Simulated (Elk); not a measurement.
**VS2: orders under biaxial strain**

How does biaxial strain change the magnetic state of VS2?

Program: Elk 11.2.3 (patched build). Level of theory: LDA (Perdew-Wang); all-electron APW+lo, Dirac cores, scalar-relativistic bands. Results are calculated unless marked as measured.

Most raw output is cut from this account.

### 1. The structure

It takes space group P-3m1 (No. 164, trigonal). Conventional cell: a = 3.270 Å, b = 3.270 Å, c = 5.933 Å, α = 90.00°, β = 90.00°, γ = 120.00°. Nearest to V lie 6 S at 2.36 Å. Nearest to S lie 3 V at 2.36 Å. Farther neighbours and most contacts between anions are not listed.

Structure file:

```cif
data_structure
_symmetry_space_group_name_H-M 'P 1'
_symmetry_Int_Tables_number 1
_cell_length_a 3.2697
_cell_length_b 3.2697
_cell_length_c 5.9331
_cell_angle_alpha 90.000
_cell_angle_beta 90.000
_cell_angle_gamma 120.000
_cell_volume 54.93
loop_
_atom_site_label
_atom_site_type_symbol
_atom_site_fract_x
_atom_site_fract_y
_atom_site_fract_z
_atom_site_occupancy
V1 V 0.00000 0.00000 0.00000 1
S2 S 0.66667 0.33333 0.76062 1
S3 S 0.33333 0.66667 0.23938 1
```

The cell comes from a database of computed structures and need not be the stable phase.

### 2. Factor 0.96, start ferro +

The series opens at one end, with each start in turn.

Lengths normal to c scale by the factor; c is kept. Atoms keep their fractional places. The sphere radii are fixed at values that fit the tightest cell, so that all points share one basis rule.

Moments are seeded by fields in the spheres (the last three columns under atoms), set against the wanted direction and reduced each loop.

elk.in

```
! muffin-tin radii typed in the species files (bohr): S 2.0474, V 2.2336
tasks
  0

xctype
  3

rgkmax
  7.0

nempty
  14

swidth
  0.002

reducebf
  0.6

epsengy
  1e-05

maxscl
  100

lmaxi
  2

spinpol
  .true.

sppath
  './'

avec
  5.93162092722 0.00000000000 0.00000000000
  -2.96581046370 5.13693440861 0.00000000000
  0.00000000000 0.00000000000 11.21188072305

atoms
  2
  'V.in'
  1
  0.0000000000 0.0000000000 0.0000000000   0.000000 0.000000 -0.150000
  'S.in'
  2
  0.6666666700 0.3333333300 0.7606233300   0.000000 0.000000 0.000000
  0.3333333300 0.6666666700 0.2393766700   0.000000 0.000000 0.000000

ngridk
  8 8 4
```

Command:

```
$ OMP_NUM_THREADS=2 elk
```

Wall time 3.6 min (2 threads of Arm Neoverse N1, shared host); peak memory 0.09 GiB.

The moments died away, and this build then starts once more from a stronger push, within the same count of loops. That gave no lower state.

The spin moment in the muffin-tin sphere vanishes on all atoms.

Numbers from this step:

```
final state : non-magnetic
```

After 41 cycles the seed has died away: no moment is left.

### 3. Factor 0.96, start no spin polarisation

elk.in, as its differences from that of step 2:

```diff
@@ -16,5 +16,2 @@
 
-reducebf
-  0.6
-
 epsengy
@@ -27,5 +24,2 @@
   2
-
-spinpol
-  .true.
 
@@ -43,3 +37,3 @@
   1
-  0.0000000000 0.0000000000 0.0000000000   0.000000 0.000000 -0.150000
+  0.0000000000 0.0000000000 0.0000000000   0.000000 0.000000 0.000000
   'S.in'
```

Command:

```
$ OMP_NUM_THREADS=2 elk
```

Elapsed: 17 s, on 2 threads; peak memory 0.06 GiB.

Read from the output:

* density of states at the Fermi level: 2.287 states/eV/cell
* final state: non-magnetic (no spin polarisation)

It ends in the same state without moments as the parallel start; the 0.014 meV between them is numerical noise.

### 4. Factor 1.04, start ferro +

The other end of the series.

elk.in

```
! muffin-tin radii typed in the species files (bohr): S 2.0474, V 2.2336
tasks
  0

xctype
  3

rgkmax
  7.0

nempty
  14

swidth
  0.002

reducebf
  0.6

epsengy
  1e-05

maxscl
  100

lmaxi
  2

spinpol
  .true.

sppath
  './'

avec
  6.42592267115 0.00000000000 0.00000000000
  -3.21296133567 5.56501227601 0.00000000000
  0.00000000000 0.00000000000 11.21188072305

atoms
  2
  'V.in'
  1
  0.0000000000 0.0000000000 0.0000000000   0.000000 0.000000 -0.150000
  'S.in'
  2
  0.6666666700 0.3333333300 0.7606233300   0.000000 0.000000 0.000000
  0.3333333300 0.6666666700 0.2393766700   0.000000 0.000000 0.000000

ngridk
  8 8 4
```

Command:

```
$ OMP_NUM_THREADS=2 elk
```

The job ended after 1.7 min (2 threads; peak memory 0.1 GiB).

Read from the output:

| Property | Result |
| --- | --- |
| density of states at the Fermi level | 1.925 states/eV/cell |
| moment between the spheres | 0.09281 μB |
| magnetization | 0.7768 μB |
| final state | ferromagnetic |
| largest moment | 0.7632 μB |

After 20 cycles the largest moment stands at 0.763 μB.

### 5. An attempt with other settings

An input with a fault is tried, to see how the program answers.

elk.in, as its differences from that of step 2:

```diff
@@ -1,5 +1,3 @@
-! muffin-tin radii typed in the species files (bohr): S 2.0474, V 2.2336
 tasks
   0
-
 xctype
@@ -23,3 +21,3 @@
 maxscl
-  100
+  50
 
@@ -35,4 +33,4 @@
 avec
-  5.93162092722 0.00000000000 0.00000000000
-  -2.96581046370 5.13693440861 0.00000000000
+  6.17877179919 0.00000000000 0.00000000000
+  -3.08938589969 5.35097334231 0.00000000000
   0.00000000000 0.00000000000 11.21188072305
```

Command:

```
$ OMP_NUM_THREADS=2 elk
```

Elapsed: 0.02 s, on 2 threads; peak memory 0.05 GiB.

The input was rejected at the start.

The program's message: “Error(readinput): error reading tasks”

The fault put into the input: no blank line after the tasks.

The list of tasks ends at a blank line; without it the next block is read as a task.

### 6. All points

States, by row:

```
biaxial        ferro +  no spin polarisation
   0.96   non-magnetic          non-magnetic
   0.98   non-magnetic          non-magnetic
      1  ferromagnetic          non-magnetic
   1.02  ferromagnetic          non-magnetic
   1.04  ferromagnetic          non-magnetic
```

The largest sphere moment, ferro + by biaxial:

```
biaxial (factor)  largest sphere moment, ferro + (μB)
          0.9600                               1.2e-6
          0.9800                               1.8e-4
          1.0000                                0.357
          1.0200                                0.557
          1.0400                                0.763
```

Energy less that of the parallel start, no spin polarisation against biaxial:

```
biaxial (factor)  energy less that of the parallel start, no spin polarisation (meV a seeded atom)
          0.9600                                                                            0.0136
          0.9800                                                                           -0.0130
          1.0000                                                                             0.798
          1.0200                                                                              7.76
          1.0400                                                                              20.1
```

### 7. Summary of results

```
moment, parallel start                : 1.2e-6 to 0.763 μB
states met from spin-polarised starts : ferromagnetic and non-magnetic
```

In words: The moment of the parallel start vanishes within the series: it is 1.2e-6 μB at 0.96 and 0.76 μB at 1.04. The spinless run goes from 0.0136 to 20.1 meV a seeded atom against the parallel start.

[Logs and program files are shortened in this print: banners, set-up blocks, solver, clock and traceback lines can be left out without a mark of their own.]

[Logs are printed without paths, hosts, clocks, repeated set-up lines and the standing remarks that a program may print on its own settings, such as how far it seeks lower states.]

[Hosts, paths, dates, database ids (printed as entryN), source tags and the programs' standing remarks are cut or masked in the printed files.]

[Where a cell is said to come from a database of computed structures, the database is the Materials Project.]
